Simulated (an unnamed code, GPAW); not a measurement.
# Second-order optical response of SnS

How strongly does SnS double the frequency of light? The cell is first relaxed with the unnamed code.

Method: DFT, PBE, plane-wave PAW (GPAW data sets), scalar-relativistic, independent-particle second-harmonic generation, in GPAW 26.7.0.

**1. Set-up**

The cell holds 4 atoms: 2 Sn and 2 S. Its edges and angles: a = 4.334 Å, b = 3.987 Å, c = 29.651 Å, α = 90.0°, β = 90.0°, γ = 90.0°. It derives from SnS. One layer cut from layered SnS. Vacuum lies along c. The height across the vacuum is the one that the program set for its solve, not the one typed.

As a file:

```cif
data_structure
_symmetry_space_group_name_H-M 'P 1'
_symmetry_Int_Tables_number 1
_cell_length_a 4.3340
_cell_length_b 3.9870
_cell_length_c 29.6509
_cell_angle_alpha 90.000
_cell_angle_beta 90.000
_cell_angle_gamma 90.000
_cell_volume 512.36
loop_
_atom_site_label
_atom_site_type_symbol
_atom_site_fract_x
_atom_site_fract_y
_atom_site_fract_z
_atom_site_occupancy
Sn1 Sn 0.00000 0.00000 0.36847 1
Sn2 Sn 0.50000 0.50000 0.26981 1
S3 S 0.09910 0.00000 0.28106 1
S4 S 0.59910 0.50000 0.35721 1
```

**2. Relaxation**

The structure was built or cut out here, so it is relaxed before any spectrum is computed.

This step: DFT, PBE, plane-wave PAW, default files, scalar-relativistic, relaxation (unnamed code).

The input, input.yaml:

```yaml
crystal:
  lattice:
    - [4.334, 0.0, 0.0]
    - [0.0, 3.987, 0.0]
    - [0.0, 0.0, 18.92544]
  atoms:
    - { symbol: Sn, position: [0.0, 0.0, 0.57728856] }
    - { symbol: Sn, position: [0.5, 0.5, 0.42271144] }
    - { symbol: S, position: [0.0991, 0.0, 0.44034696] }
    - { symbol: S, position: [0.5991, 0.5, 0.55965304] }
  periodic: [true, true, false]
kpoints:
  mp_grid: { grid: [5, 6, 1] }
scf:
  occupations: { method: fermi_dirac, width: 0.05 }
hamiltonian:
  xc: pbe
output:
  forces: true
  stress: true
relax:
  f_tol: 0.02
  max_steps: 50
  cell: {}
```

The run is started by

```sh
dft run input.yaml --threads 1 --pin off --max-ram 4096MiB --backend cpu --events-out ev --progress --plain --runs-dir out
```

Numbers of over 12 decimals in the logs are rounded to 6 here.

The program printed:

```text
[...]
F+E_penalty+E_count = -13854.19526090 eV   max|allowed force component| = 9.492e-4 eV/Å   (the final SCF, on the basis selected at the relaxed cell)
  cell:  # Å, volume = 523.6438 Å³
    - [4.347715, 0.0, 0.0]
    - [0.0, 4.061976, 0.0]
    - [0.0, 0.0, 29.650880]
  atoms:
    - { symbol: Sn, position: [0.00636829, 0.0, 0.367400] }
    - { symbol: Sn, position: [0.506368, 0.5, 0.270876] }
    - { symbol: S, position: [0.092732, 0.0, 0.280854] }
    - { symbol: S, position: [0.592732, 0.5, 0.357422] }
[key lines of the parts left out:]
SCF converged after 6 iterations
Free energy (F): -13854.195261 eV
Fermi energy:    -3.846660 eV
P = ½ c Tr σ = -0.0094 N/m
```

Elapsed: 65 s, on 1 thread of Arm Neoverse V2, shared host; peak memory 0.55 GiB.

With the open boundary the program solves in a cell lengthened to 29.7 Å along the normal; volumes below are of that cell.

Relaxation path:

```csv
step,energy less that of the first step (eV),largest force component (eV/Å),volume (Å³)
1,0.0000,0.1870,512.36
2,-0.0185,0.0864,521.58
3,-0.0214,0.0312,523.79
4,-0.0221,0.0089,525.23
5,-0.0223,0.0044,525.35
6,-0.0228,0.0008,523.64
7*,-0.0232,0.0009,523.64
```

Relaxation steps marked * repeat the geometry before them on a plane-wave basis chosen anew for their cell, so energy and pressure can jump there.

Forces are held to the 4 operations that the run works with; a distortion that breaks them can't arise in this run.

```csv
cell as run,before,after,change
a (Å),4.334,4.348,+0.3 %
b (Å),3.987,4.062,+1.9 %
```

The atoms that moved most (Å, along periodic axes as changes of fractional coordinates times the final cell, across vacuum about the mean position):

```csv
atom,dx,dy,dz,length
Sn1,0.028,0.000,-0.032,0.042
Sn2,0.028,0.000,0.032,0.042
S4,-0.028,0.000,0.006,0.028
S3,-0.028,0.000,-0.006,0.028
```

Final coordinates:

```xyz
4
Lattice="4.3477 0.0000 0.0000 0.0000 4.0620 0.0000 0.0000 0.0000 29.6509" Properties=species:S:1:pos:R:3
Sn    0.0277    0.0000   10.8937
Sn    2.2015    2.0310    8.0317
S     0.4032    0.0000    8.3276
S     2.5770    2.0310   10.5979
```

The relaxation ends with a largest force component of 9.5e-4 eV/Å.

**3. Ground state**

The self-consistent density comes first; it also tells whether there is a gap, which decides the occupations and the need for a Drude term.

This step: DFT, PBE, plane-wave PAW (GPAW data sets), scalar-relativistic, ground state (GPAW 26.7.0).

The cell differs from the one that the last finished run ended in (c 29.651 → 18.925 Å).

The input, gs.py:

```python
from ase import Atoms
from ase.dft.bandgap import bandgap
from gpaw import GPAW, PW, FermiDirac

atoms = Atoms(['Sn', 'Sn', 'S', 'S'],
              cell=[[4.34771507, 0.00000000, 0.00000000],
                    [0.00000000, 4.06197562, 0.00000000],
                    [0.00000000, 0.00000000, 18.92544000]],
              scaled_positions=[[0.00636829, 0.00000000, 0.57561320],
                                [0.50636829, 0.50000000, 0.42438680],
                                [0.09273171, 0.00000000, 0.44001970],
                                [0.59273171, 0.50000000, 0.55998030]],
              pbc=[True, True, False])
atoms.calc = GPAW(mode=PW(400), xc='PBE', kpts={'size': (5, 6, 1), 'gamma': True},
                  occupations=FermiDirac(0.05), maxiter=150, txt='gs.txt')
print('energy (eV)', atoms.get_potential_energy())
print('Fermi level (eV)', atoms.calc.get_fermi_level())
print('valence electrons', atoms.calc.get_number_of_electrons())
print('gap (eV)', bandgap(atoms.calc, output=None)[0])
print('direct gap (eV)', bandgap(atoms.calc, direct=True, output=None)[0])
atoms.calc.write('gs.gpw')
```

The run is started by

```sh
OMP_NUM_THREADS=1 python gs.py
```

The program printed:

```text
__  _  _
 | _ |_)|_||  |
 |__||  | ||/\| - 26.7.0

Versions:
  Python: 3.12.14
  ASE:    3.29.0
  Numpy:  2.5.5
  Scipy:  1.18.1
  Libxc:  7.0.0

Input parameters:
  mode=PW(ecut=400.0),
  kpts=MonkhorstPack(size=(5, 6, 1), gamma=True),
  maxiter=150,
  occupations=Occupations(name='fermi-dirac', width=0.05, fixmagmom=False),
  xc=XC(name='PBE')

Diagonalizing LCAO Hamiltonian
Converting LCAO to pw mode
   .----------.
[...]
|         13 |        -6.043 |     2.000 |
[...]
|         24 |         2.920 |     0.000 |
|         25 |         3.229 |     0.000 |

Gap: 1.638 eV
Transition (v -> c):
  (s=0, k=8, n=19, [0.40, 0.00, 0.00]) -> (s=0, k=8, n=20, [0.40, 0.00, 0.00])
No difference between direct/indirect transitions
vacuum-level: 2.982  # V

--- standard output ---
energy (eV) -17.668810
Fermi level (eV) -0.874047
valence electrons 40.0
gap (eV) 1.637670
direct gap (eV) 1.637670
[key lines of the parts left out:]
Converged in 11 steps
Free energy:     -17.668810
dipole moment: (-21.285073, -26.803220, 0.000019)  # |e|*Ang
```

This step gave:

- energy: -17.67 eV
- Fermi energy: -0.8740 eV
- gap on the k-mesh: 1.638 eV
- direct gap on the mesh: 1.638 eV
- electrons: 40

There is a gap, 1.64 eV on this mesh (points off the mesh can give less).

**4. Momentum matrix elements**

First the matrix elements, on the mesh without point-group folding.

This step: DFT, PBE, plane-wave PAW (GPAW data sets), scalar-relativistic, bands at fixed density, momentum matrix elements (GPAW 26.7.0).

The input, nlo.py:

```python
from ase.dft.bandgap import bandgap
from gpaw import GPAW, FermiDirac
from gpaw.nlopt.matrixel import make_nlodata

calc = GPAW('gs.gpw').fixed_density(kpts={'size': (14, 14, 1), 'gamma': True}, nbands=42, convergence={'bands': 36},
                                    occupations=FermiDirac(0.001), symmetry={'point_group': False, 'time_reversal': True}, txt='nlo.txt')
print('gap (eV)', bandgap(calc, output=None)[0])
print('direct gap (eV)', bandgap(calc, direct=True, output=None)[0])
calc.write('nlo.gpw', mode='all')
make_nlodata('nlo.gpw', ni=8, nf=36).write('mml.npz')
```

The run is started by

```sh
OMP_NUM_THREADS=1 python nlo.py
```

The program printed:

```text
Diagonalizing LCAO Hamiltonian
Converting LCAO to pw mode
convergence criteria:
- Maximum integral of absolute [eigenst]ate change: 4e-08 eV^2 / valence electron
maximum number of iterations: 150

SCF iterations
|iter     |      energy | eigst |  dens |
|iter:   1||             | +2.61 |       |
|iter:   2||             | +1.23 |       |
|iter:   3||             | +0.67 |       |
[...]
|iter:  15||             | -6.79 |       |
|iter:  16||             | -7.25 |       |
|iter:  17||             | -7.61c|       |
SCF steps: 17
  __  _  _
 | _ |_)|_||  |
[...]
--------------------------------------------------------------------
Compute the momentum matrix elements:         8.368     0.004   0.0% |
 Contribution from PAW corrections:           1.403     1.403  16.8% |------|
 Contribution from pseudo wave functions:     6.962     6.962  83.2% |--------------------------------|
Get energies and fermi levels:                0.000     0.000   0.0% |
Other:                                        0.000     0.000   0.0% |
--------------------------------------------------------------------
Total:                                                  8.368 100.0%
```

Numbers from this step:

- direct gap on the mesh: 1.713 eV

**5. Second-harmonic generation**

The second-order response, which needs sums over three bands.

This step: DFT, PBE, plane-wave PAW (GPAW data sets), scalar-relativistic, independent-particle second-harmonic generation (GPAW 26.7.0).

The input, shg.py:

```python
import numpy as np
from gpaw.mpi import world
from gpaw.nlopt.basic import NLOData
from gpaw.nlopt.shg import get_shg

nlodata = NLOData.load('mml.npz', comm=world)
w = np.linspace(0.05, 6, 121)
for pol in ['xxx', 'xyy', 'xzz', 'yxy']:
    x = get_shg(nlodata, freqs=w, eta=0.1, pol=pol, eshift=0, gauge='lg', out_name=f'shg_{pol}.npy')
    np.savetxt(f'shg_{pol}.txt', np.c_[w, x[1].real * 1e12, x[1].imag * 1e12], fmt='%.5g', header='eV, Re and Im chi(2) in pm/V')
```

The run is started by

```sh
OMP_NUM_THREADS=1 python shg.py
```

The program printed:

```text

--- standard output ---
Calculating SHG spectrum (in 1 cores).
Calculation in the lg gauge for element xxx.
[...]
```

This step gave:

```
largest chi(2) component at low energy : 139.6 nm pm/V
largest chi(2) at a resonance          : 1399 nm pm/V
```

|χ(2)(−2ω;ω,ω)| against pump photon energy; values in nm pm/V:

```csv
pump photon energy (eV),xxx,xyy,xzz,yxy
0.5,13.4,228,8.55,145
1.0,186,555,19.3,919
1.5,25.1,175,32.5,1189
2.0,58.0,362,10.3,865
2.5,293,232,13.7,290
3.0,189,101,44.0,215
3.5,146,127,55.6,133
4.0,70.3,111,44.8,120
4.5,41.4,60.8,60.5,23.5
5.0,11.4,4.92,44.0,49.5
5.5,23.0,38.6,24.8,25.7
6.0,12.0,27.3,10.1,22.8
```

**6. Velocity gauge**

The velocity gauge, for one component; compare its broadening with the earlier run's before reading heights.

The input, shg.py:

```python
import numpy as np
from gpaw.mpi import world
from gpaw.nlopt.basic import NLOData
from gpaw.nlopt.shg import get_shg

nlodata = NLOData.load('mml.npz', comm=world)
w = np.linspace(0.05, 6, 121)
for pol in ['xxx']:
    x = get_shg(nlodata, freqs=w, eta=0.1, pol=pol, eshift=0, gauge='vg', out_name=f'shg_{pol}.npy')
    np.savetxt(f'shg_{pol}.txt', np.c_[w, x[1].real * 1e12, x[1].imag * 1e12], fmt='%.5g', header='eV, Re and Im chi(2) in pm/V')
```

The run is started by

```sh
OMP_NUM_THREADS=1 python shg.py
```

The program printed:

```text

--- standard output ---
Calculating SHG spectrum (in 1 cores).
Calculation in the vg gauge for element xxx.
```

Numbers from this step:

```
largest chi(2) component at low energy : 14.52 nm pm/V
largest chi(2) at a resonance          : 305.6 nm pm/V
```

|χ(2)(−2ω;ω,ω)|, xxx against pump photon energy:

```csv
pump photon energy (eV),"|χ(2)(−2ω;ω,ω)|, xxx (nm pm/V)"
0.25,14.4
0.50,13.4
0.75,8.75
1.00,186
1.25,259
1.50,25.1
1.75,96.7
2.00,58.0
2.25,220
2.50,293
2.75,174
3.00,189
3.25,212
3.50,146
3.75,63.1
4.00,70.3
4.25,78.4
4.50,41.4
4.75,26.9
5.00,11.4
5.25,11.4
5.50,23.0
5.75,24.8
6.00,12.0
```

The low-energy χ(2) xxx stays at 14.5 nm pm/V.

**7. What came out**

```json
{
 "largest chi(2) component at low energy (second-harmonic generation, xyy)": "140 nm pm/V",
 "largest chi(2) component at low energy (velocity gauge, xxx)": "14.5 nm pm/V"
}
```

**Reading.** χ(2) at low energy, read on the largest component that both runs hold, changes by under 1 % in “velocity gauge”. The largest component at low energy is 140 nm pm/V; the highest resonance of the components run reaches 1399 nm pm/V on the program's fine grid, a height that hangs on mesh and broadening. The velocity gauge needs far more bands than the length gauge, so a difference between the two shows the truncation of the band sum. Heights and fine structure depend on the k-mesh and the broadening typed. These are independent-particle sums without local fields or excitons, and a gap that is too small makes χ(2) too large. The scripts print values over the cell's volume; the tables give them times the cell height, 1.89 nm. Besides steps told in other documents, this task had 1 run with a known fault of program or setting; those not told in a step above aren't shown.

[Machine, clock and banner lines and Python warnings are left out of the logs.]

[Logs are printed without paths, hosts, clocks, repeated set-up lines and the standing remarks that a program may print on its own settings, such as how far it seeks lower states.]

[Hosts, paths, dates, database ids (printed as entryN), source tags and the programs' standing remarks are cut or masked in the printed files.]
